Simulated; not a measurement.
**AlN (P6_3mc): Mg_Al-H, q = 0**

Wanted: the geometry of Mg_Al-H at charge 0 in AlN (P6_3mc), and the states that it brings. We take a cell of 96 host atoms with 1 Mg put on a site of the host and 1 H added.

Main program and level: unnamed code; plane-wave PAW DFT, LDA; relaxation and single points of a defect supercell.

## Step 1: Starting point

The cell holds 97 atoms: 47 Al, 48 N, 1 Mg and 1 H. Its edges and angles: a = 10.700 Å, b = 10.700 Å, c = 9.887 Å, α = 90.0°, β = 90.0°, γ = 120.0°. It derives from AlN (space group P6_3mc). Nearest the centre at fractional (0.500, 0.667, 0.440): N82 at 0.00 Å, H97 at 1.02 Å, Al76 at 1.88 Å, Al30 at 1.88 Å, Mg77 at 1.88 Å, Al73 at 1.89 Å, N91 at 3.05 Å, N45 at 3.05 Å.

Screening for the image-charge correction: ε∞ = (4.50, 4.50, 4.73), ε0 = (8.21, 8.21, 9.77), from a response run on this crystal (DFPT, PBEsol) at that run's own cell.

The cell's shortest repeat is 9.9 Å.

## Step 2: Geometry, LDA

Each atom starts 0.05 Å or so off its site in a random direction: a symmetric start keeps its symmetry, and would miss off-centre moves and Jahn–Teller distortions. Forces are taken at the zone centre alone.

q0.relax_smeared/input.yaml

```yaml
crystal:
  lattice:
    - [4.63315671, 2.67495427, 0.0]
    - [-4.63315671, 2.67495427, 0.0]
    - [0.0, 0.0, 4.94327145]
  atoms:
    - { symbol: Al, position: [0.0, 0.33333333, 0.49700755] }
    - { symbol: Al, position: [0.33333333, 0.0, 0.49700755] }
    - { symbol: Al, position: [0.66666667, 0.66666667, 0.49700755] }
    - { symbol: Al, position: [0.0, 0.66666667, 0.99700755] }
    - { symbol: Al, position: [0.33333333, 0.33333333, 0.99700755] }
    - { symbol: Al, position: [0.66666667, 0.0, 0.99700755] }
    - { symbol: "N", position: [0.0, 0.66666667, 0.37899245] }
    - { symbol: "N", position: [0.33333333, 0.33333333, 0.37899245] }
    - { symbol: "N", position: [0.66666667, 0.0, 0.37899245] }
    - { symbol: "N", position: [0.0, 0.33333333, 0.87899245] }
    - { symbol: "N", position: [0.33333333, 0.0, 0.87899245] }
    - { symbol: "N", position: [0.66666667, 0.66666667, 0.87899245] }
  supercell: [2, 2, 2]
  defects:
    - { substitution: { at: 76, symbol: Mg } }
    - { interstitial: { symbol: H, position: [0.409243, 0.666666, 0.407372] } }
basis:
  ecutwfc: 750
  xc_grid: 2
hamiltonian:
  xc: lda
kpoints:
  mp_grid: { grid: [1, 1, 1] }
scf:
  occupations: { method: fermi_dirac, width: 0.01 }
  max_iter: 60
output:
  forces: true
  charged_corrections:
    epsilon: [4.5, 4.5, 4.73]
    static_epsilon: [8.21, 8.21, 9.77]
    defect_position: [0.5, 0.666667, 0.4395]
relax:
  f_tol: 0.01
  max_steps: 80
  random_displacement: { amplitude: 0.05, seed: 7 }
checkpoint:
  write: "../q0.relax_smeared.run"
  compress: false
  write_wavefunctions: true
  write_every: 100000
```

Launch:

```
dft run input.yaml --threads 4 --pin off --max-ram 7536MiB --backend cpu --events-out ev --progress --plain --runs-dir out
```

Numbers of over 12 decimals in the logs are rounded to 6 here.

The program printed:

```text
[... repeated set-up lines and file paths are left out, and long positions are rounded to six places ...]
Engine: dft, x86_64-unknown-linux-gnu
Pseudopotentials: kind: paw
Pseudopotential: Al, paw, valence charge 3, recommended cutoff 420 eV (normal), Al.paw
Pseudopotential: N, paw, valence charge 5, recommended cutoff 420 eV (normal), N.paw
Pseudopotential: Mg, paw, valence charge 10, recommended cutoff 420 eV (normal), Mg.paw
Pseudopotential: H, paw, valence charge 1, recommended cutoff 420 eV (normal), H.paw
Functional definition: SPW92
  exchange = slater_x
  correlation = pw_c
Crystal: 97 atoms, lattice volume = 980.230 Å³
Basis set: ecut = 750 eV, 45699 PW (Γ), exchange–correlation on 192×192×180 points (8 copies of the dense FFT grid, shifted against one another)
Bands: 293, of which v1, the nominal top of the filled ones, is band 196 counted from 1 (195 counted from 0)
Symmetry: 1 space group operations
k-points: 1
Non-local potential: Al, projectors of the file, l = 0: 2, l = 1: 2, l = 2: 1
Non-local potential: N, projectors of the file, l = 0: 2, l = 1: 2, l = 2: 1
Non-local potential: Mg, projectors of the file, l = 0: 3, l = 1: 2, l = 2: 1
Non-local potential: H, projectors of the file, l = 0: 2, l = 1: 1
PAW form: soft (Blöchl's): semilocal exchange-correlation on the pseudo side does not see the compensation charge
PAW frozen core: Al, regenerated for the run's functional, and the local potential with it (the file was generated under x = pbe(κ = 0.804, μ = 0.219515), c = pbe(β = 0.066725))
PAW frozen core: N, regenerated for the run's functional, and the local potential with it (the file was generated under x = pbe(κ = 0.804, μ = 0.219515), c = pbe(β = 0.066725))
PAW frozen core: Mg, regenerated for the run's functional, and the local potential with it (the file was generated under x = pbe(κ = 0.804, μ = 0.219515), c = pbe(β = 0.066725))
PAW one-centre angular grid: Al, 110 points (default); XC on 64 Gauss nodes
PAW one-centre angular grid: N, 110 points (default); XC on 64 Gauss nodes
PAW one-centre angular grid: Mg, 110 points (default); XC on 64 Gauss nodes
PAW one-centre angular grid: H, 110 points (default); XC on 64 Gauss nodes
Initial density: superposition of atomic densities (neutral atoms: chi_scale 0, normalization atom), corrected by the library's trained network
Initial wavefunctions: pseudopotential atomic-orbital guess
Functional: x = slater, c = lda
SCF iter   1: F=—  HF=-44111.233950 eV  |F-HF|=—  |Δ(HF+E_count)|=         —  Δρ=9.19e-3  dr2=9.30e-1  ethr=1.77e-3  ⟨swp⟩=6.0  Hψ=1338  notcnv=0  defer=43
preconditioner: auto → Resta (q_TF=auto, 2.342 Å⁻¹)  ε∞=4.2  [insulator: Δε(μ)=4.053 eV  Ē_g=13.084 eV  σ=0.010 eV  W_gap=1.00  n_scr=210 (ndim 8)  ℏωp=23.2 eV  f_vac=0.000  D(μ)=0.00/eV (n_scr^D=0)  ε∞_Penn≈4.2]
SCF iter   2: F=—  HF=-44110.947201 eV  |F-HF|=—  |Δ(HF+E_count)|=   2.87e-1  Δρ=3.34e-3  dr2=6.86e-2  ethr=2.37e-4  ⟨swp⟩=3.0  Hψ=542  notcnv=0  defer=88
SCF iter   3: F=—  HF=-44110.923584 eV  |F-HF|=—  |Δ(HF+E_count)|=   2.36e-2  Δρ=1.36e-3  dr2=1.29e-2  ethr=1.75e-5  ⟨swp⟩=2.0  Hψ=406  notcnv=0  defer=88
SCF iter   4: F=—  HF=-44110.918293 eV  |F-HF|=—  |Δ(HF+E_count)|=   5.29e-3  Δρ=2.05e-4  dr2=3.41e-4  ethr=3.30e-6  ⟨swp⟩=2.0  Hψ=406  notcnv=0  defer=88
SCF iter   5: F=—  HF=-44110.918852 eV  |F-HF|=—  |Δ(HF+E_count)|=   5.59e-4  Δρ=9.26e-5  dr2=7.48e-5  ethr=8.69e-8  ⟨swp⟩=2.0  Hψ=489  notcnv=0  defer=88
SCF iter   6: F=—  HF=-44110.918833 eV  |F-HF|=—  |Δ(HF+E_count)|=   1.89e-5  Δρ=1.94e-5  dr2=3.07e-6  ethr=1.91e-8  ⟨swp⟩=2.0  Hψ=397  notcnv=0  defer=88
SCF iter   7: F=-44110.918832 eV  HF=-44110.918832 eV  |F-HF|=2.35e-7  |Δ(HF+E_count)|=   7.69e-7  Δρ=5.97e-6  dr2=3.74e-7  ethr=6.38e-10  ⟨swp⟩=4.0  Hψ=881  notcnv=0
SCF 1 converged in 7 iterations: F = -44110.918832 eV  dr2 = 3.74e-7
  greatest PAW one-centre occupation: 1.002 electrons in one spin orbital (limit 2), on the Mg atom at site 76 (counted from 0), in its partial waves of l = 1
relax step   1: F+E_penalty+E_count = -44110.91883169 eV  Δ(F+E_penalty+E_count) = +0.000e0 eV  max|allowed force component| = 4.167e0 eV/Å  Δτ_max = 0.0000 Å  (7 SCF iters, dr2 threshold 2.50e-6 eV, accepted)
[... the SCF cycles and remarks between the steps are left out from here to the last step ...]
relax step   2: F+E_penalty+E_count = -44114.05815508 eV  Δ(F+E_penalty+E_count) = -3.139e0 eV  max|allowed force component| = 1.710e0 eV/Å  Δτ_max = 0.1720 Å  (6 SCF iters, dr2 threshold 1.00e-4 eV, accepted)
relax step   3: F+E_penalty+E_count = -44115.09358163 eV  Δ(F+E_penalty+E_count) = -1.035e0 eV  max|allowed force component| = 1.452e0 eV/Å  Δτ_max = 0.2000 Å  (6 SCF iters, dr2 threshold 1.00e-4 eV, accepted)
relax step   4: F+E_penalty+E_count = -44115.13375827 eV  Δ(F+E_penalty+E_count) = -4.018e-2 eV  max|allowed force component| = 5.942e-1 eV/Å  Δτ_max = 0.0940 Å  (5 SCF iters, dr2 threshold 1.00e-4 eV, accepted)
relax step   5: F+E_penalty+E_count = -44115.14972909 eV  Δ(F+E_penalty+E_count) = -1.597e-2 eV  max|allowed force component| = 5.565e-2 eV/Å  Δτ_max = 0.0401 Å  (4 SCF iters, dr2 threshold 5.92e-5 eV, accepted)
relax step   6: F+E_penalty+E_count = -44115.15000635 eV  Δ(F+E_penalty+E_count) = -2.773e-4 eV  max|allowed force component| = 6.350e-3 eV/Å  Δτ_max = 0.0025 Å  (5 SCF iters, dr2 threshold 1.94e-7 eV, accepted)
iter 1 solved again at ethr=4.79e-12 eV; its pass at ethr=3.10e-3 eV (dr2=1.88e-8 eV) is discarded
SCF iter   1: F=—  HF=-44115.150006 eV  |F-HF|=—  |Δ(HF+E_count)|=         —  Δρ=1.39e-6  dr2=1.91e-8  ethr=4.79e-12  ⟨swp⟩=1.0  Hψ=813  notcnv=0  defer=88
SCF iter   2: F=-44115.150006 eV  HF=-44115.150006 eV  |F-HF|=1.03e-9  |Δ(HF+E_count)|=   3.84e-9  Δρ=5.21e-7  dr2=2.91e-9  ethr=4.79e-12  ⟨swp⟩=3.0  Hψ=685  notcnv=0
SCF 7 converged in 2 iterations: F = -44115.150006 eV  dr2 = 2.91e-9
relax step   7: F+E_penalty+E_count = -44115.15000636 eV  Δ(F+E_penalty+E_count) = -8.680e-9 eV  max|allowed force component| = 6.359e-3 eV/Å  Δτ_max = 0.0000 Å  (2 SCF iters, accepted)
NSCF: frozen V_eff on 1 k-points
the band table was solved once a step of the walk had ended and its energy, with any forces and stress, was formed, with the checks that follow a solve (1398 applications of the Hamiltonian). They found nothing against the state; [...]
SCF converged after 2 iterations
Free energy (F): -44115.150006 eV
Harris-Foulkes:  -44115.150006 eV  (|F-HF|=1.03e-9)
Internal energy: -44115.150006 eV  (E = F + TS)
E sigma→0 (E₀):  -44115.150006 eV
Fermi energy:    9.366280 eV
--- Per-component energies (eV) ---
  E_band       = 393.284318
  E_kinetic    = 7740.790183
  E_local      = -12521.939490  (includes V_loc(G=0)·N_el)
  E_nonlocal   = 2861.724542
  E_hartree    = 4364.364920
  E_xc         = -4840.001514
  E_vxc        = -5200.290914  (∫ρ·V_xc dr)
  E_paw        = -26812.078876  (= ΣΔE_a)
  E_vpaw       = -1215.730157  (= ΣTr[D̂ρ^β])
  E_aug_tail   = 0.000106  (compensation charges beyond the density's cutoff)
  E_ewald      = -14914.621147
  E_core_change = 6.611270  (= ΣΔE_core)
  E_smearing   = -0.000000  (= −TS)
  E_closure    = 0.000000  (closes the sum)
  Σ components = -44115.150006   (vs F -44115.150006, Δ=0.00e0)
--- Forces (eV/Å), atoms counted from 1 ---
  atom   1  Al    -0.00006976     0.00074989    -0.00051959
  atom   2  Al     0.00049175     0.00063290    -0.00042224
  [... 27 atoms left out ...]
  atom  30  Al     0.00006476    -0.00114399     0.00250323
  [... 14 atoms left out ...]
  atom  45  N      0.00101372     0.00013771    -0.00013079
  [... 27 atoms left out ...]
  atom  73  Al     0.00089390     0.00078791    -0.00115907
  [... 2 atoms left out ...]
  atom  76  Al    -0.00124254     0.00094296     0.00302755
  atom  77  Mg    -0.00635862    -0.00317148    -0.00326039
  [... 1 atom left out ...]
  atom  79  N      0.00067420     0.00016623    -0.00108272
  [... 2 atoms left out ...]
  atom  82  N      0.00505076     0.00176589     0.00106814
  [... 8 atoms left out ...]
  atom  91  N      0.00053254     0.00055616    -0.00026091
  atom  92  N     -0.00017862    -0.00018173     0.00397329
  [... 4 atoms left out ...]
  atom  97  H      0.00159884     0.00226111    -0.00035592
  max |Σ_I F_I| component: 8.07e-6 eV/Å
--- Band table (eV) ---
  k-point 0: bands = ["-64.6730", "-32.1551", "-32.0971", "-32.0866", [... 285 left out ...] "17.5562", "17.7854", "17.8069", "17.8889"]
--- Relaxed structure (7 steps of the walk, 7 accepted, 0 SCFs on fresh bases) ---
  F+E_penalty+E_count = -44115.15000636 eV   max|allowed force component| = 6.359e-3 eV/Å
  atoms:
    - { symbol: Al, position: [0.000529, 0.166259, 0.248876] }
    - { symbol: Al, position: [0.166992, -0.000791, 0.248681] }
    [... 27 atoms left out ...]
    - { symbol: Al, position: [0.325729, 0.487692, 0.504978] }
    [... 14 atoms left out ...]
    - { symbol: N, position: [0.333360, 0.498895, 0.692552] }
    [... 27 atoms left out ...]
    - { symbol: Al, position: [0.502487, 0.666260, 0.234219] }
    [... 2 atoms left out ...]
    - { symbol: Al, position: [0.504283, 0.844810, 0.504961] }
    - { symbol: Mg, position: [0.664975, 0.666253, 0.495190] }
    [... 1 atom left out ...]
    - { symbol: N, position: [0.500901, 0.834490, 0.188668] }
    [... 2 atoms left out ...]
    - { symbol: N, position: [0.476746, 0.666258, 0.429827] }
    [... 8 atoms left out ...]
    - { symbol: N, position: [0.500724, 0.833621, 0.692544] }
    - { symbol: N, position: [0.664533, 0.666258, 0.699888] }
    [... 4 atoms left out ...]
    - { symbol: H, position: [0.383085, 0.666197, 0.399270] }
```

Run time: 28 s. Hardware: 4 threads of AMD EPYC 9R45, shared host; peak memory 2.2 GiB; 1.7 min of CPU time.

Relaxation path:

```csv
step,energy less that of the first step (eV),largest force component (eV/Å)
1,0.0000,4.1672
2,-3.1393,1.7103
3,-4.1747,1.4515
4,-4.2149,0.5942
5,-4.2309,0.0556
6,-4.2312,0.0063
7,-4.2312,0.0064
```

The atoms that moved most (Å, from the sites as typed, ahead of the random displacement, the mean shift of all atoms taken out):

```csv
atom,dx,dy,dz,length
H97,-0.242,-0.140,-0.080,0.291
N82,-0.216,-0.125,-0.095,0.267
Al73,0.023,0.013,-0.141,0.143
Al30,0.039,-0.105,0.064,0.129
Al76,-0.071,0.086,0.064,0.129
N83,0.087,-0.066,-0.041,0.117
N84,-0.014,0.108,-0.041,0.116
N92,-0.020,-0.012,0.103,0.105
```

The largest force component ends at 0.0064 eV/Å, within the tolerance of 0.01 eV/Å. The energy fell by 4.23 eV, counted from the randomly displaced start.

The atoms nearest to the centre after the run:

```csv
atom,distance (Å)
N82,0.265
H97,1.310
Mg77,1.851
Al76,1.992
Al30,1.998
Al73,2.030
N79,3.059
N33,3.063
N80,3.067
N91,3.072
N36,3.075
N45,3.076
N35,3.079
Al85,3.100
N59,3.106
N12,3.114
```

Neighbours of the added atoms: H97: N82 1.05, Al30 1.99, Al76 1.99 Å.

[end of part 1 of 2]

[Logs are printed without paths, hosts, clocks, repeated set-up lines and the standing remarks that a program may print on its own settings, such as how far it seeks lower states.]

[Hosts, paths, dates, database ids (printed as entryN), source tags and the programs' standing remarks are cut or masked in the printed files.]

[A defect's name tells the site on which it was built; relaxed atoms can leave that site.]

[For some hosts the program warned that the k-mesh of the response run may be too coarse for force constants and the static dielectric constant; such warnings are not shown here.]
